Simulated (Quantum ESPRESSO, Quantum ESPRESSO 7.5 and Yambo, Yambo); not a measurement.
**A GW chain in Yambo: TePb (Fm-3m)**

How does a plane-wave GW calculation on TePb (Fm-3m) run from the first input to the gap?

Program: Quantum ESPRESSO 7.5 and Yambo 5.3.0. Level of theory: PBE and many-body steps on it, plane waves. Results are calculated unless marked as measured.

**What was measured.**

- Gap 0.19 eV: electronic band gap at 4 K; 4 K; bulk crystal (quoted in “Lattice Properties of PbX (X = S, Se, Te): Experimental Studies and ab initio Calculations Including Spin-Orbit Effects”, 2008, arxiv:0808.3152).

- Gap 0.37 eV: thermally activated gap from Seebeck maximum; Seebeck coefficient maximum; bulk crystal (Bridgman-grown p-type crystal, maximum near 450-500 K) (“Site-Specific Contributions to the Band Inversion in a Topological Crystalline Insulator”, 2015, arxiv:1506.06328).

- Gap 0.32 eV: direct gap at L; earlier experiment (Expt. column of Table 1); 300 K; bulk crystal (literature value) (quoted in “Electronic band structure of epitaxial PbTe (111) thin films observed by angle-resolved photoemission spectroscopy”, 2017, arxiv:1704.07516).

## 1. Set-up

It takes space group Fm-3m (No. 225, cubic). Conventional cell: a = 6.462 Å, b = 6.462 Å, c = 6.462 Å, α = 90.00°, β = 90.00°, γ = 90.00°. Te has 6 Pb at 3.23 Å nearest. Pb has 6 Te at 3.23 Å nearest. Farther neighbours and most contacts between anions are not listed.

The cell and positions come from the Crystallography Open Database and are kept as given unless a step says otherwise. Spin-orbit coupling is left out unless a step names it.

## 2. Ground state

This step: Quantum ESPRESSO 7.5; DFT, PBE, plane waves, norm-conserving pseudopotentials.

The ground-state density comes first.

Contents of pw.in:

```
&control
  calculation = 'scf'
  prefix = 'x'
  outdir = 'o'
  pseudo_dir = 'pseudo'
/
&system
  ibrav = 0
  nat = 2
  ntyp = 2
  ecutwfc = 68.0
  nbnd = 20
  force_symmorphic = .true.
/
&electrons
  conv_thr = 1e-10
  electron_maxstep = 80
  mixing_beta = 0.5
/
ATOMIC_SPECIES
  Te 127.6 Te.upf
  Pb 207.2 Pb.upf
CELL_PARAMETERS angstrom
  -0.0000000000 3.2310000000 3.2310000000
  3.2310000000 0.0000000000 3.2310000000
  3.2310000000 3.2310000000 0.0000000000
ATOMIC_POSITIONS crystal
  Te 0.5000000000 0.5000000000 0.5000000000
  Pb 0.0000000000 0.0000000000 0.0000000000
K_POINTS automatic
  6 6 6 0 0 0
```

On the command line:

```bash
OMP_NUM_THREADS=1 mpirun -n 4 pw.x -nk 4 -in pw.in > pw.out
```

The log of the run:

```text
Program PWSCF v.7.5 starts

     This program is part of the open-source Quantum ESPRESSO suite
     for quantum simulation of materials; please cite
         "P. Giannozzi et al., J. Phys.:Condens. Matter 21 395502 (2009);
         "P. Giannozzi et al., J. Phys.:Condens. Matter 29 465901 (2017);
         "P. Giannozzi et al., J. Chem. Phys. 152 154105 (2020);
     in publications or presentations arising from this work. More details at
     Message from routine setup:
     using ibrav=0 with symmetry is DISCOURAGED, use correct ibrav instead

     G-vector sticks info

     bravais-lattice index     =            0
     lattice parameter (alat)  =       8.6348  a.u.
     unit-cell volume          =     455.2369 (a.u.)^3
     number of atoms/cell      =            2
     number of atomic types    =            2
     number of electrons       =        30.00
     number of Kohn-Sham states=           20
     kinetic-energy cutoff     =      68.0000  Ry
     charge density cutoff     =     272.0000  Ry
     scf convergence threshold =      1.0E-10
     mixing beta               =       0.5000
     number of iterations used =            8  plain     mixing
     Exchange-correlation= PBE
                           (   1   4   3   4   0   0   0)

     celldm(1)=   8.634771  celldm(2)=   0.000000  celldm(3)=   0.000000
     celldm(4)=   0.000000  celldm(5)=   0.000000  celldm(6)=   0.000000

     crystal axes: (cart. coord. in units of alat)
               a(1) = (  -0.000000   0.707107   0.707107 )
               a(2) = (   0.707107   0.000000   0.707107 )
               a(3) = (   0.707107   0.707107   0.000000 )

     reciprocal axes: (cart. coord. in units 2 pi/alat)
               b(1) = ( -0.707107  0.707107  0.707107 )
               b(2) = (  0.707107 -0.707107  0.707107 )
               b(3) = (  0.707107  0.707107 -0.707107 )
     Pseudo is Norm-conserving + core correction, Zval = 16.0
     Generated using ONCVPSP code by D. R. Hamann
     Using radial grid of 1294 points,  6 beta functions with:
     Pseudo is Norm-conserving + core correction, Zval = 14.0
     Generated using ONCVPSP code by D. R. Hamann
     Using radial grid of 1678 points,  6 beta functions with:
     Te               16.00   127.60000     Te( 1.00)
     Pb               14.00   207.20000     Pb( 1.00)

     48 Sym. Ops., with inversion, found

   Cartesian axes

     site n.     atom                  positions (alat units)
         1        Te     tau(   1) = (   0.7071068   0.7071068   0.7071068  )
         2        Pb     tau(   2) = (   0.0000000   0.0000000   0.0000000  )

     number of k points=    16
                       cart. coord. in units 2pi/alat
        k(    1) = (   0.0000000   0.0000000   0.0000000), wk =   0.0092593
        k(    2) = (   0.1178511   0.1178511  -0.1178511), wk =   0.0740741
        k(    3) = (   0.2357023   0.2357023  -0.2357023), wk =   0.0740741
        k(    4) = (  -0.3535534  -0.3535534   0.3535534), wk =   0.0370370
        k(    5) = (   0.2357023   0.0000000  -0.0000000), wk =   0.0555556
        k(    6) = (   0.3535534   0.1178511  -0.1178511), wk =   0.2222222
        k(    7) = (  -0.2357023  -0.4714045   0.4714045), wk =   0.2222222
        k(    8) = (  -0.1178511  -0.3535534   0.3535534), wk =   0.2222222
        k(    9) = (   0.0000000  -0.2357023   0.2357023), wk =   0.1111111
        k(   10) = (   0.4714045   0.0000000  -0.0000000), wk =   0.0555556
     [... 4 further rows ...]
        k(   15) = (  -0.1178511  -0.3535534   0.5892557), wk =   0.2222222
        k(   16) = (  -0.7071068   0.2357023   0.0000000), wk =   0.1111111

     Dense  grid:    34429 G-vectors     FFT dimensions: (  45,  45,  45)

     Initial potential from superposition of free atoms

     starting charge      29.9977, renormalised to      30.0000
     Starting wfcs are   18 randomized atomic wfcs +    2 random wfcs

     per-process dynamical memory:    27.2 Mb

     Self-consistent Calculation

     iteration #  1     ecut=    68.00 Ry     beta= 0.50

     Threshold (ethr) on eigenvalues was too large:
     Diagonalizing with lowered threshold

     total energy              =    -350.53295804 Ry
     estimated scf accuracy    <       0.03307597 Ry

     iteration #  2     ecut=    68.00 Ry     beta= 0.50

     total energy              =    -350.54051144 Ry
     estimated scf accuracy    <       0.00213289 Ry

     iteration #  3     ecut=    68.00 Ry     beta= 0.50

     total energy              =    -350.54090465 Ry
     estimated scf accuracy    <       0.00035802 Ry

     iteration #  4     ecut=    68.00 Ry     beta= 0.50

     total energy              =    -350.54093086 Ry
     estimated scf accuracy    <       0.00001706 Ry

     iteration #  5     ecut=    68.00 Ry     beta= 0.50

     total energy              =    -350.54093548 Ry
     estimated scf accuracy    <       0.00000181 Ry

     iteration #  6     ecut=    68.00 Ry     beta= 0.50

     total energy              =    -350.54093580 Ry
     estimated scf accuracy    <       0.00000003 Ry

     iteration #  7     ecut=    68.00 Ry     beta= 0.50

     total energy              =    -350.54093581 Ry
     estimated scf accuracy    <          1.4E-09 Ry

     iteration #  8     ecut=    68.00 Ry     beta= 0.50

     total energy              =    -350.54093581 Ry
     estimated scf accuracy    <          4.1E-10 Ry

     iteration #  9     ecut=    68.00 Ry     beta= 0.50

     total energy              =    -350.54093581 Ry
     estimated scf accuracy    <          1.6E-10 Ry

     iteration # 10     ecut=    68.00 Ry     beta= 0.50

     End of self-consistent calculation

          k = 0.0000 0.0000 0.0000 (  4285 PWs)   bands (ev):

   -27.1667 -27.1667 -27.1620 -27.1620 -27.1620  -7.6806  -7.6806  -7.6737
    -7.6737  -7.6737  -2.9887   3.4271   7.6943   7.6943   7.6943  13.1352
    13.1352  13.1352  14.8595  14.8595

          k = 0.1179 0.1179-0.1179 (  4327 PWs)   bands (ev):

   -27.1668 -27.1668 -27.1620 -27.1620 -27.1620  -7.6842  -7.6842  -7.6731
    -7.6698  -7.6698  -2.7526   2.7012   7.7642   7.7642   8.0794  11.9479
    12.1865  12.1865  14.7394  15.3801

          k = 0.2357 0.2357-0.2357 (  4299 PWs)   bands (ev):

   -27.1667 -27.1667 -27.1618 -27.1617 -27.1617  -7.6925  -7.6925  -7.6720
    -7.6609  -7.6609  -2.1083   1.3075   7.9744   7.9744   8.6528  10.5026
    10.8885  10.8885  15.6945  16.7809

          k =-0.3536-0.3536 0.3536 (  4338 PWs)   bands (ev):

     [... further k-points ...]

     highest occupied, lowest unoccupied level (ev):     9.0348    9.7706

!    total energy              =    -350.54093581 Ry
     estimated scf accuracy    <          1.6E-11 Ry

     The total energy is the sum of the following terms:
     one-electron contribution =    -133.49073418 Ry
     hartree contribution      =      81.89417001 Ry
     xc contribution           =     -89.25868060 Ry
     ewald contribution        =    -209.68569104 Ry

     convergence has been achieved in  10 iterations

     XML data file, charge density, pseudopotentials, collected wavefunctions

=------------------------------------------------------------------------------=
   JOB DONE.
=------------------------------------------------------------------------------=
```

Elapsed: 6 s, on 4 MPI ranks of Arm Neoverse V2, shared host; peak memory 0.28 GiB; 24 s of CPU time.

This step gave:

| Property | Result |
| --- | --- |
| total energy | -4769.3524 eV |
| gap | 0.7358 eV |
| k of the valence top | 0, 0, -0.5 |
| k of the conduction bottom | 0, 0, -0.5 |
| least direct gap | 0.7358 eV |

The gap is direct, at (0.000, 0.000, -0.500).

## 3. Bands along the symmetry lines

The cheap functional maps the bands first; the places of the edges decide which points the dearer methods must see.

Contents of pw.in:

```
&control
  calculation = 'bands'
  prefix = 'x'
  outdir = 'o'
  pseudo_dir = 'pseudo'
/
&system
  ibrav = 0
  nat = 2
  ntyp = 2
  ecutwfc = 68.0
  nbnd = 21
  force_symmorphic = .true.
/
&electrons
  conv_thr = 1e-9
  electron_maxstep = 80
  diago_full_acc = .true.
  diago_thr_init = 5e-6
/
ATOMIC_SPECIES
  Te 127.6 Te.upf
  Pb 207.2 Pb.upf
CELL_PARAMETERS angstrom
  -0.0000000000 3.2310000000 3.2310000000
  3.2310000000 0.0000000000 3.2310000000
  3.2310000000 3.2310000000 0.0000000000
ATOMIC_POSITIONS crystal
  Te 0.5000000000 0.5000000000 0.5000000000
  Pb 0.0000000000 0.0000000000 0.0000000000
K_POINTS crystal
  50
  0.00000000 0.00000000 0.00000000 1
  0.06250000 0.00000000 0.06250000 1
  0.12500000 0.00000000 0.12500000 1
  0.18750000 0.00000000 0.18750000 1
  0.25000000 0.00000000 0.25000000 1
  0.31250000 0.00000000 0.31250000 1
  0.37500000 0.00000000 0.37500000 1
  0.43750000 0.00000000 0.43750000 1
  0.50000000 0.00000000 0.50000000 1
  0.51562500 0.03125000 0.51562500 1
  0.53125000 0.06250000 0.53125000 1
  0.54687500 0.09375000 0.54687500 1
  0.56250000 0.12500000 0.56250000 1
  0.57812500 0.15625000 0.57812500 1
  0.59375000 0.18750000 0.59375000 1
  0.60937500 0.21875000 0.60937500 1
  0.62500000 0.25000000 0.62500000 1
  0.37500000 0.37500000 0.75000000 1
  0.32812500 0.32812500 0.65625000 1
  0.28125000 0.28125000 0.56250000 1
  0.23437500 0.23437500 0.46875000 1
  0.18750000 0.18750000 0.37500000 1
  0.14062500 0.14062500 0.28125000 1
  0.09375000 0.09375000 0.18750000 1
  0.04687500 0.04687500 0.09375000 1
  0.00000000 0.00000000 0.00000000 1
  0.06250000 0.06250000 0.06250000 1
  0.12500000 0.12500000 0.12500000 1
  0.18750000 0.18750000 0.18750000 1
  0.25000000 0.25000000 0.25000000 1
  0.31250000 0.31250000 0.31250000 1
  0.37500000 0.37500000 0.37500000 1
  0.43750000 0.43750000 0.43750000 1
  0.50000000 0.50000000 0.50000000 1
  0.50000000 0.46875000 0.53125000 1
  0.50000000 0.43750000 0.56250000 1
  0.50000000 0.40625000 0.59375000 1
  0.50000000 0.37500000 0.62500000 1
  0.50000000 0.34375000 0.65625000 1
  0.50000000 0.31250000 0.68750000 1
  0.50000000 0.28125000 0.71875000 1
  0.50000000 0.25000000 0.75000000 1
  0.50000000 0.21875000 0.71875000 1
  0.50000000 0.18750000 0.68750000 1
  0.50000000 0.15625000 0.65625000 1
  0.50000000 0.12500000 0.62500000 1
  0.50000000 0.09375000 0.59375000 1
  0.50000000 0.06250000 0.56250000 1
  0.50000000 0.03125000 0.53125000 1
  0.50000000 0.00000000 0.50000000 1
```

The log of the run:

```text
[banner, memory and clock lines left out]
Program PWSCF v.7.5 starts

     Atomic positions and unit cell read from directory:
     o/x.save/

     Message from routine setup:
     using ibrav=0 with symmetry is DISCOURAGED, use correct ibrav instead

     G-vector sticks info

     bravais-lattice index     =            0
     lattice parameter (alat)  =       8.6348  a.u.
     unit-cell volume          =     455.2369 (a.u.)^3
     number of atoms/cell      =            2
     number of atomic types    =            2
     number of electrons       =        30.00
     number of Kohn-Sham states=           21
     kinetic-energy cutoff     =      68.0000  Ry
     charge density cutoff     =     272.0000  Ry
     Exchange-correlation= PBE
                           (   1   4   3   4   0   0   0)

     celldm(1)=   8.634771  celldm(2)=   0.000000  celldm(3)=   0.000000
     celldm(4)=   0.000000  celldm(5)=   0.000000  celldm(6)=   0.000000

     crystal axes: (cart. coord. in units of alat)
               a(1) = (  -0.000000   0.707107   0.707107 )
               a(2) = (   0.707107   0.000000   0.707107 )
               a(3) = (   0.707107   0.707107   0.000000 )

     reciprocal axes: (cart. coord. in units 2 pi/alat)
               b(1) = ( -0.707107  0.707107  0.707107 )
               b(2) = (  0.707107 -0.707107  0.707107 )
               b(3) = (  0.707107  0.707107 -0.707107 )
     Pseudo is Norm-conserving + core correction, Zval = 16.0
     Generated using ONCVPSP code by D. R. Hamann
     Using radial grid of 1294 points,  6 beta functions with:
     Pseudo is Norm-conserving + core correction, Zval = 14.0
     Generated using ONCVPSP code by D. R. Hamann
     Using radial grid of 1678 points,  6 beta functions with:
     Te               16.00   127.60000     Te( 1.00)
     Pb               14.00   207.20000     Pb( 1.00)

     48 Sym. Ops., with inversion, found

   Cartesian axes

     site n.     atom                  positions (alat units)
         1        Te     tau(   1) = (   0.7071068   0.7071068   0.7071068  )
         2        Pb     tau(   2) = (   0.0000000   0.0000000   0.0000000  )

     number of k points=    50
                       cart. coord. in units 2pi/alat
        k(    1) = (   0.0000000   0.0000000   0.0000000), wk =   0.0400000
        k(    2) = (   0.0000000   0.0883883   0.0000000), wk =   0.0400000
        k(    3) = (   0.0000000   0.1767767   0.0000000), wk =   0.0400000
[...]
[... 38 further rows ...]
        k(   49) = (   0.0441942   0.7071068   0.0000000), wk =   0.0400000
        k(   50) = (   0.0000000   0.7071068   0.0000000), wk =   0.0400000

     Dense  grid:    34429 G-vectors     FFT dimensions: (  45,  45,  45)

     The potential is recalculated from file :
     o/x.save/charge-density

     Starting wfcs are   18 randomized atomic wfcs +    3 random wfcs

     Band Structure Calculation

     End of band structure calculation

          k = 0.0000 0.0000 0.0000 (  4285 PWs)   bands (ev):

   -27.1668 -27.1668 -27.1621 -27.1621 -27.1621  -7.6806  -7.6806  -7.6736
    -7.6736  -7.6736  -2.9887   3.4271   7.6943   7.6943   7.6943  13.1352
    13.1352  13.1352  14.8595  14.8595  14.8595

          k = 0.0000 0.0884 0.0000 (  4316 PWs)   bands (ev):

   -27.1669 -27.1668 -27.1621 -27.1621 -27.1621  -7.6822  -7.6801  -7.6740
[...]
13.1306  13.1306  14.5689  15.0840  15.0841

          k = 0.0000 0.1768 0.0000 (  4332 PWs)   bands (ev):

[...]
13.1696  13.1696  14.0464  15.6813  15.6813

          k =-0.0000 0.2652 0.0000 (  4300 PWs)   bands (ev):

[...]
k = 0.0000 0.4419-0.0000 (  4316 PWs)   bands (ev):

[...]
k =-0.0000 0.5303 0.0000 (  4308 PWs)   bands (ev):

[...]
k = 0.0000 0.6187-0.0000 (  4300 PWs)   bands (ev):

[...]
k = 0.4640 0.4640-0.0000 (  4277 PWs)   bands (ev):

[...]
k = 0.3315 0.3315-0.0000 (  4311 PWs)   bands (ev):

[...]
k = 0.3094 0.7071-0.0000 (  4304 PWs)   bands (ev):

[...]
k = 0.2210 0.7071-0.0000 (  4292 PWs)   bands (ev):

[...]
k = 0.1768 0.7071-0.0000 (  4288 PWs)   bands (ev):

[...]
k = 0.0442 0.7071 0.0000 (  4302 PWs)   bands (ev):

[...]
14.3614  14.5409  15.7079  19.3905  19.9014

          k = 0.0000 0.7071 0.0000 (  4264 PWs)   bands (ev):

   -27.1671 -27.1664 -27.1622 -27.1612 -27.1612  -7.7437  -7.6835  -7.6695
    -7.6479  -7.6479  -1.3089   1.7375   4.5370   6.2380   6.2380  12.3373
    14.5220  14.5220  15.7354  19.3032  20.0192

     XML data file, pseudopotentials, collected wavefunctions
```

Elapsed: 5 s, on 4 MPI ranks; peak memory 0.24 GiB; 20 s of CPU time.

This step gave:

| Item | Value |
| --- | --- |
| gap | 0.7358 eV |
| k of the valence top | 0.5, 0.5, 0.5 |
| k of the conduction bottom | 0.5, 0.5, 0.5 |
| least direct gap | 0.7358 eV |

The gap is 0.736 eV, as in the run before at this level.

The electronic bands at the labelled points (eV, zero at the top of the highest filled band):

```tsv
point	band 12	band 13	band 14	band 15	band 16	band 17	band 18	band 19
Γ	-5.61	-1.34	-1.34	-1.34	4.10	4.10	4.10	5.82
halfway	-6.85	-2.15	-2.15	-1.40	2.59	4.08	4.52	4.52
X	-7.30	-4.50	-2.80	-2.80	3.30	5.49	5.49	6.70
halfway	-7.52	-4.40	-2.67	-2.59	3.61	4.92	5.06	6.49
U	-7.97	-4.12	-2.30	-2.08	3.58	3.78	5.16	5.95
jump to K	-7.97	-4.12	-2.30	-2.08	3.58	3.78	5.16	5.95
halfway	-7.32	-2.46	-0.76	-0.14	1.34	1.64	4.25	6.17
Γ	-5.61	-1.34	-1.34	-1.34	4.10	4.10	4.10	5.82
halfway	-7.02	-1.18	-1.18	-0.66	2.13	2.46	2.46	6.01
L	-8.59	-0.89	-0.89	0.00	0.74	1.27	1.27	8.43
halfway	-8.33	-2.77	-2.56	-0.46	1.33	3.57	4.02	6.89
W	-7.99	-3.78	-3.78	-0.36	1.67	5.24	5.24	6.88
halfway	-7.66	-4.31	-3.13	-1.85	3.68	3.93	5.80	6.29
X	-7.30	-4.50	-2.80	-2.80	3.30	5.49	5.49	6.70
```

The electronic bands as a text plot (rows in eV, shown from -8.0 to 5.8 only):

```
    5.5 |++        ++++    +     +++++++++++               + ++++
    5.0 |  ++   +++    ++++ ++                         +++++   +
    4.4 |+ +++++        +     +++     ++               +    + +
    3.8 | +   ++++     ++++      +++++  +             +      ++
    3.2 | +       +++++            ++    +++         +         ++
    2.7 |     ++           +       ++      ++       ++      +
    2.1 |  ++               ++   ++         +++     +      +
    1.5 |    +                +++            +++++++ ++++++
    0.9 |                                      ++++++
    0.4 |
   -0.2 |    *                *****          **************
   -0.8 |  **               *********      **  *****       **
   -1.4 |**** **           ***     ************   ***
   -2.0 |    ***         ***     **                 **       **
   -2.5 |       ***********     *                    **        **
   -3.1 |                   ****                       *     ****
   -3.7 |         *        *                            *****
   -4.3 |          ********                                 *****
   -4.8 |
   -5.4 |*                            **
   -6.0 | ***                      ***  ***
   -6.6 |    *                   **        *
   -7.1 |     *********         *           *                  **
   -7.7 |              ****   **             **           *****
         Γ           X  U|K            Γ         L        W     X
```

(Part 1 of 3 ends here.)

[Paths, hosts, dates, memory and timing lines, banners, echoed tables and standing remarks are left out of the program output.]

[Logs are printed without paths, hosts, clocks, repeated set-up lines and the standing remarks that a program may print on its own settings, such as how far it seeks lower states.]

[Runs of the session that timed out or met a known fault of the program may be left out.]

[Hosts, paths, dates, database ids (printed as entryN), source tags and the programs' standing remarks are cut or masked in the printed files.]
